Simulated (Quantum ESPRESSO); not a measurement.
# Phonon transport in AlAs (F-43m) with pw.x and phono3py, part 2 of 5

Aim: the lattice thermal conductivity of AlAs, from forces on displaced supercells.

What experiment has found for this phase:
- thermal conductivity 98 W/m/K near room temperature (given in “Combining the AFLOW GIBBS and Elastic Libraries to efficiently and robustly screen thermo-mechanical properties of solids”, 2017, arXiv:1611.05714)

Quantum ESPRESSO 7.5; DFT PBE, scalar-relativistic, plane waves, GBRV ultrasoft pseudopotentials.

So far. Step 2 (A first coarse run): The start is under 2.8 GPa at this level and looks like an insulator or semiconductor on this mesh.

## 3. Finding the static equilibrium

The vibrations must be taken about the equilibrium of this functional, not about the starting cell, so the structure is relaxed.

Contents of relax.in:

```
 &control
    calculation='vc-relax',
    prefix='x',
    outdir='./tmp',
    pseudo_dir='./pseudo',
    tprnfor=.true.,
    tstress=.true.,
    forc_conv_thr=2.0d-05,
    etot_conv_thr=1.0d-07,
    nstep=40,
 /
 &system
    ibrav=0,
    nat=2,
    ntyp=2,
    ecutwfc=40.0,
    ecutrho=240.0,
    occupations='fixed',
    nbnd=6,
 /
 &electrons
    conv_thr=1.0d-11,
    mixing_beta=0.7,
    electron_maxstep=100,
 /
 &ions
 /
 &cell
    press_conv_thr=0.1,
 /
ATOMIC_SPECIES
 Al     26.9815  Al.upf
 As     74.9216  As.upf
CELL_PARAMETERS angstrom
     0.000000000    2.830400000    2.830400000
     2.830400000    0.000000000    2.830400000
     2.830400000    2.830400000    0.000000000
ATOMIC_POSITIONS crystal
 Al     0.000000000   0.000000000   0.000000000
 As     0.250000000   0.250000000   0.250000000
K_POINTS automatic
 8 8 8 0 0 0
```

Launch:

```
> OMP_NUM_THREADS=1 mpirun -n 8 pw.x -nk 8 -in relax.in > relax.out
```

Log:

```text
[banner, memory and clock lines left out]
Program PWSCF v.7.5

     Message from routine setup:
     using ibrav=0 with symmetry is DISCOURAGED, use correct ibrav instead

     G-vector sticks info

     bravais-lattice index     =            0
     lattice parameter (alat)  =       7.5642  a.u.
     unit-cell volume          =     306.0343 (a.u.)^3
     number of atoms/cell      =            2
     number of atomic types    =            2
     number of electrons       =         8.00
     number of Kohn-Sham states=            6
     kinetic-energy cutoff     =      40.0000  Ry
     charge density cutoff     =     240.0000  Ry
     scf convergence threshold =      1.0E-11
     mixing beta               =       0.7000
     number of iterations used =            8  plain     mixing
     energy convergence thresh.=      1.0E-07
     force convergence thresh. =      2.0E-05
     press convergence thresh. =      1.0E-01
     Exchange-correlation= SLA  PW   PBE  PBE
                           (   1   4   3   4   0   0   0)
     nstep                     =           40

     celldm(1)=   7.564177  celldm(2)=   0.000000  celldm(3)=   0.000000
     celldm(4)=   0.000000  celldm(5)=   0.000000  celldm(6)=   0.000000

     crystal axes: (cart. coord. in units of alat)
               a(1) = (   0.000000   0.707107   0.707107 )
               a(2) = (   0.707107   0.000000   0.707107 )
               a(3) = (   0.707107   0.707107   0.000000 )

     reciprocal axes: (cart. coord. in units 2 pi/alat)
               b(1) = ( -0.707107  0.707107  0.707107 )
               b(2) = (  0.707107 -0.707107  0.707107 )
               b(3) = (  0.707107  0.707107 -0.707107 )

     PseudoPot. # 1 for Al read from file:
     ./pseudo/Al.upf
     Pseudo is Ultrasoft + core correction, Zval =  3.0
     Using radial grid of  893 points,  3 beta functions with:
                l(1) =   0
                l(2) =   1
                l(3) =   2
     Q(r) pseudized with  8 coefficients,  rinner =    0.900   0.900   0.900
                                                       0.900   0.900

     PseudoPot. # 2 for As read from file:
     ./pseudo/As.upf
     Pseudo is Ultrasoft + core correction, Zval =  5.0
     Using radial grid of  875 points,  6 beta functions with:
                l(1) =   0
                l(2) =   0
                l(3) =   1
                l(4) =   1
                l(5) =   2
                l(6) =   2
     Q(r) pseudized with  8 coefficients,  rinner =    1.300   1.300   1.300
                                                       1.300   1.300

     atomic species   valence    mass     pseudopotential
     Al                3.00    26.98150     Al( 1.00)
     As                5.00    74.92160     As( 1.00)

     24 Sym. Ops. (no inversion) found

   Cartesian axes

     site n.     atom                  positions (alat units)
         1        Al     tau(   1) = (   0.0000000   0.0000000   0.0000000  )
         2        As     tau(   2) = (   0.3535534   0.3535534   0.3535534  )

     number of k points=    29
                       cart. coord. in units 2pi/alat
        k(    1) = (   0.0000000   0.0000000   0.0000000), wk =   0.0039062
        k(    2) = (   0.0883883   0.0883883  -0.0883883), wk =   0.0312500
        k(    3) = (   0.1767767   0.1767767  -0.1767767), wk =   0.0312500
        k(    4) = (   0.2651650   0.2651650  -0.2651650), wk =   0.0312500
        k(    5) = (  -0.3535534  -0.3535534   0.3535534), wk =   0.0156250
        k(    6) = (   0.1767767   0.0000000   0.0000000), wk =   0.0234375
        k(    7) = (   0.2651650   0.0883883  -0.0883883), wk =   0.0937500
        k(    8) = (   0.3535534   0.1767767  -0.1767767), wk =   0.0937500
        k(    9) = (  -0.2651650  -0.4419417   0.4419417), wk =   0.0937500
        k(   10) = (  -0.1767767  -0.3535534   0.3535534), wk =   0.0937500
        k(   11) = (  -0.0883883  -0.2651650   0.2651650), wk =   0.0937500
        k(   12) = (   0.0000000  -0.1767767   0.1767767), wk =   0.0468750
        k(   13) = (   0.3535534   0.0000000   0.0000000), wk =   0.0234375
        k(   14) = (   0.4419417   0.0883883  -0.0883883), wk =   0.0937500
        k(   15) = (  -0.1767767  -0.5303301   0.5303301), wk =   0.0937500
        k(   16) = (  -0.0883883  -0.4419417   0.4419417), wk =   0.0937500
[...]
Dense  grid:    19195 G-vectors     FFT dimensions: (  40,  40,  40)

     Smooth grid:    10417 G-vectors     FFT dimensions: (  32,  32,  32)

     Initial potential from superposition of free atoms

     starting charge       7.9973, renormalised to       8.0000
     Starting wfcs are    8 randomized atomic wfcs

     per-process dynamical memory:    23.3 Mb

     Self-consistent Calculation

     iteration #  1     ecut=    40.00 Ry     beta= 0.70
     Davidson diagonalization with overlap
     ethr =  1.00E-02,  avg # of iterations =  2.8

     Threshold (ethr) on eigenvalues was too large:
     Diagonalizing with lowered threshold

     Davidson diagonalization with overlap
     ethr =  8.00E-04,  avg # of iterations =  1.1

     total energy              =     -47.03829065 Ry
     estimated scf accuracy    <       0.06505257 Ry

     iteration #  2     ecut=    40.00 Ry     beta= 0.70
     Davidson diagonalization with overlap
     ethr =  8.13E-04,  avg # of iterations =  2.0

     total energy              =     -47.04890791 Ry
     estimated scf accuracy    <       0.00728784 Ry

     iteration #  3     ecut=    40.00 Ry     beta= 0.70
     Davidson diagonalization with overlap
     ethr =  9.11E-05,  avg # of iterations =  2.7

     total energy              =     -47.05015109 Ry
     estimated scf accuracy    <       0.00034948 Ry

     iteration #  4     ecut=    40.00 Ry     beta= 0.70
     Davidson diagonalization with overlap
     ethr =  4.37E-06,  avg # of iterations =  3.9

     total energy              =     -47.05017193 Ry
     estimated scf accuracy    <       0.00002334 Ry

     iteration #  5     ecut=    40.00 Ry     beta= 0.70
     Davidson diagonalization with overlap
     ethr =  2.92E-07,  avg # of iterations =  2.8

     total energy              =     -47.05018116 Ry
     estimated scf accuracy    <       0.00000038 Ry

     iteration #  6     ecut=    40.00 Ry     beta= 0.70
     Davidson diagonalization with overlap
     ethr =  4.74E-09,  avg # of iterations =  6.3

     total energy              =     -47.05018284 Ry
     estimated scf accuracy    <       0.00000004 Ry

     iteration #  7     ecut=    40.00 Ry     beta= 0.70
     Davidson diagonalization with overlap
     ethr =  4.72E-10,  avg # of iterations =  3.2

[...]
b(1) = ( -0.698131  0.698131  0.698131 )
               b(2) = (  0.698131 -0.698131  0.698131 )
               b(3) = (  0.698131  0.698131 -0.698131 )

     PseudoPot. # 1 for Al read from file:
     ./pseudo/Al.upf
     Pseudo is Ultrasoft + core correction, Zval =  3.0
     Using radial grid of  893 points,  3 beta functions with:
                l(1) =   0
                l(2) =   1
                l(3) =   2
     Q(r) pseudized with  8 coefficients,  rinner =    0.900   0.900   0.900
                                                       0.900   0.900

     PseudoPot. # 2 for As read from file:
     ./pseudo/As.upf
     Pseudo is Ultrasoft + core correction, Zval =  5.0
     Using radial grid of  875 points,  6 beta functions with:
                l(1) =   0
                l(2) =   0
                l(3) =   1
                l(4) =   1
                l(5) =   2
                l(6) =   2
     Q(r) pseudized with  8 coefficients,  rinner =    1.300   1.300   1.300
                                                       1.300   1.300

     atomic species   valence    mass     pseudopotential
     Al                3.00    26.98150     Al( 1.00)
     As                5.00    74.92160     As( 1.00)

     24 Sym. Ops. (no inversion) found

   Cartesian axes

     site n.     atom                  positions (alat units)
         1        Al     tau(   1) = (   0.0000000  -0.0000000  -0.0000000  )
         2        As     tau(   2) = (   0.3580989   0.3580989   0.3580989  )

     number of k points=    29
                       cart. coord. in units 2pi/alat
[...]
k(   22) = (   0.3490656   0.1745328  -0.0000000), wk =   0.0937500
        k(   23) = (  -0.2617992  -0.4363320   0.6108648), wk =   0.1875000
        k(   24) = (  -0.1745328  -0.3490656   0.5235984), wk =   0.0937500
        k(   25) = (  -0.1745328  -0.5235984   0.6981312), wk =   0.0937500
        k(   26) = (  -0.0872664  -0.4363320   0.6108648), wk =   0.1875000
        k(   27) = (   0.0000000  -0.3490656   0.5235984), wk =   0.0937500
        k(   28) = (  -0.6981312   0.1745328   0.0000000), wk =   0.0468750
        k(   29) = (  -0.6981312   0.3490656   0.0000000), wk =   0.0234375

     Dense  grid:    19891 G-vectors     FFT dimensions: (  40,  40,  40)

     Smooth grid:    10969 G-vectors     FFT dimensions: (  32,  32,  32)

     Initial potential from superposition of free atoms

     starting charge       7.9973, renormalised to       8.0000
     Starting wfcs are    8 randomized atomic wfcs

     per-process dynamical memory:    30.4 Mb

     Self-consistent Calculation

[...]
total energy              =     -47.05127623 Ry
[...]
iteration #  4     ecut=    40.00 Ry     beta= 0.70
     Davidson diagonalization with overlap
     ethr =  4.64E-06,  avg # of iterations =  2.1

     total energy              =     -47.05129221 Ry
     estimated scf accuracy    <       0.00001521 Ry

     iteration #  5     ecut=    40.00 Ry     beta= 0.70
     Davidson diagonalization with overlap
     ethr =  1.90E-07,  avg # of iterations =  3.3

     total energy              =     -47.05129868 Ry
     estimated scf accuracy    <       0.00000023 Ry

     iteration #  6     ecut=    40.00 Ry     beta= 0.70
     Davidson diagonalization with overlap
     ethr =  2.82E-09,  avg # of iterations =  6.1

     total energy              =     -47.05129934 Ry
     estimated scf accuracy    <       0.00000020 Ry

     iteration #  7     ecut=    40.00 Ry     beta= 0.70
     Davidson diagonalization with overlap
     ethr =  2.51E-09,  avg # of iterations =  2.0

     total energy              =     -47.05129940 Ry
     estimated scf accuracy    <       0.00000003 Ry

     iteration #  8     ecut=    40.00 Ry     beta= 0.70
     Davidson diagonalization with overlap
     ethr =  4.22E-10,  avg # of iterations =  2.3

     total energy              =     -47.05129940 Ry
     estimated scf accuracy    <          4.8E-10 Ry

     iteration #  9     ecut=    40.00 Ry     beta= 0.70
     Davidson diagonalization with overlap
     ethr =  5.97E-12,  avg # of iterations =  3.6

     total energy              =     -47.05129941 Ry
     estimated scf accuracy    <          4.3E-11 Ry

     iteration # 10     ecut=    40.00 Ry     beta= 0.70
     Davidson diagonalization with overlap
     ethr =  5.36E-13,  avg # of iterations =  3.7

     total energy              =     -47.05129941 Ry
     estimated scf accuracy    <          3.8E-12 Ry

     iteration # 11     ecut=    40.00 Ry     beta= 0.70
     Davidson diagonalization with overlap
     ethr =  1.00E-13,  avg # of iterations =  2.6

     End of self-consistent calculation

          k = 0.0000 0.0000 0.0000 (  1363 PWs)   bands (ev):

[...]
k = 0.1745 0.1745-0.1745 (  1363 PWs)   bands (ev):

[...]
k = 0.2618 0.2618-0.2618 (  1371 PWs)   bands (ev):

[...]
k = 0.1745 0.0000-0.0000 (  1355 PWs)   bands (ev):

[...]
k = 0.2618 0.0873-0.0873 (  1352 PWs)   bands (ev):

[...]
k = 0.3491 0.1745-0.1745 (  1354 PWs)   bands (ev):

[...]
k = 0.3491 0.0000-0.0000 (  1355 PWs)   bands (ev):

[...]
k = 0.4363 0.0873-0.0873 (  1358 PWs)   bands (ev):

[...]
k =-0.0873-0.4363 0.4363 (  1354 PWs)   bands (ev):

[...]
k =-0.0000-0.3491 0.3491 (  1360 PWs)   bands (ev):

[...]
k = 0.5236-0.0000 0.0000 (  1359 PWs)   bands (ev):

[...]
k =-0.0873-0.6109 0.6109 (  1352 PWs)   bands (ev):

[...]
k = 0.0000-0.5236 0.5236 (  1350 PWs)   bands (ev):

[...]
k =-0.6981-0.0000 0.0000 (  1362 PWs)   bands (ev):

[...]
k = 0.3491 0.1745-0.0000 (  1359 PWs)   bands (ev):

[...]
k =-0.2618-0.4363 0.6109 (  1355 PWs)   bands (ev):

[...]
k =-0.1745-0.3491 0.5236 (  1374 PWs)   bands (ev):

[...]
k =-0.1745-0.5236 0.6981 (  1353 PWs)   bands (ev):

    -5.6242  -0.2156   2.0586   2.5581   7.3311   8.1661

          k =-0.0873-0.4363 0.6109 (  1364 PWs)   bands (ev):

    -5.3705  -0.4954   1.4420   2.4012   7.7194   9.5259

          k = 0.0000-0.3491 0.5236 (  1357 PWs)   bands (ev):

    -5.4615  -0.3809   1.3043   2.7045   8.1488   9.6979

          k =-0.6981 0.1745 0.0000 (  1358 PWs)   bands (ev):

    -5.2852  -0.6599   1.9293   2.0762   7.0417   7.8616

          k =-0.6981 0.3491 0.0000 (  1348 PWs)   bands (ev):

    -5.2707  -0.4863   1.4779   1.8067   8.8447   9.9442

     highest occupied, lowest unoccupied level (ev):     4.5237    6.0181

!    total energy              =     -47.05129941 Ry
     estimated scf accuracy    <          8.6E-14 Ry

     The total energy is the sum of the following terms:
     one-electron contribution =       3.73208790 Ry
     hartree contribution      =       1.68211310 Ry
     xc contribution           =     -35.85773147 Ry
     ewald contribution        =     -16.60776895 Ry

     convergence has been achieved in  11 iterations

     Forces acting on atoms (cartesian axes, Ry/au):

     atom    1 type  1   force =    -0.00000000    0.00000000    0.00000000
     atom    2 type  2   force =     0.00000000   -0.00000000   -0.00000000

     Total force =     0.000000     Total SCF correction =     0.000000

     Computing stress (Cartesian axis) and pressure

          total   stress  (Ry/bohr**3)                   (kbar)     P=        0.04
   0.00000029   0.00000000   0.00000000            0.04        0.00        0.00
   0.00000000   0.00000029   0.00000000            0.00        0.04        0.00
   0.00000000   0.00000000   0.00000029            0.00        0.00        0.04

     XML data file, charge density, pseudopotentials, collected wavefunctions
```

The job ended after 5.8 s (8 MPI ranks of Arm Neoverse V2, shared host).

Relaxation path:

| step | energy less that of the first step (eV) | largest force (eV/Å) | volume (Å³) |
| --- | --- | --- | --- |
| 1 | 0.0000 | 0.0000 | 45.35 |
| 2 | -0.0091 | 0.0000 | 46.00 |
| 3 | -0.0143 | 0.0000 | 46.72 |
| 4 | -0.0150 | 0.0000 | 47.11 |
| 5 | -0.0150 | 0.0000 | 47.12 |
| 6 | -0.0152 | 0.0000 | 47.12 |

| conventional cell, symmetrised | before | after | change |
| --- | --- | --- | --- |
| a (Å) | 5.661 | 5.734 | +1.3 % |
| b (Å) | 5.661 | 5.734 | +1.3 % |
| c (Å) | 5.661 | 5.734 | +1.3 % |
| volume (Å³/atom) | 22.67 | 23.56 | +3.9 % |

Final coordinates:

```
Al As
1.0
     0.00000    2.86679    2.86679
     2.86679    0.00000    2.86679
     2.86679    2.86679    0.00000
Al As
1 1
Cartesian
  0.0000 0.0000 0.0000
  1.4334 1.4334 1.4334
```

Numbers from this step:

```yaml
volume_per_atom: 23.56 Å³
pressure: 0.004 GPa
gap_on_the_k_mesh: 1.494 eV
```

After the last step pw.x solved the final cell once more on a basis chosen for it, which moves the energy without moving the atoms.

(Part 2 of 5 ends here.)

[Logs are printed without paths, hosts, clocks, repeated set-up lines and the standing remarks that a program may print on its own settings, such as how far it seeks lower states.]

[Hosts, paths, dates, database ids (printed as entryN), source tags and the programs' standing remarks are cut or masked in the printed files.]

[A step with changed settings may run another functional than the one named; its input shows which.]

[Of the runs on displaced cells, only some may be shown.]
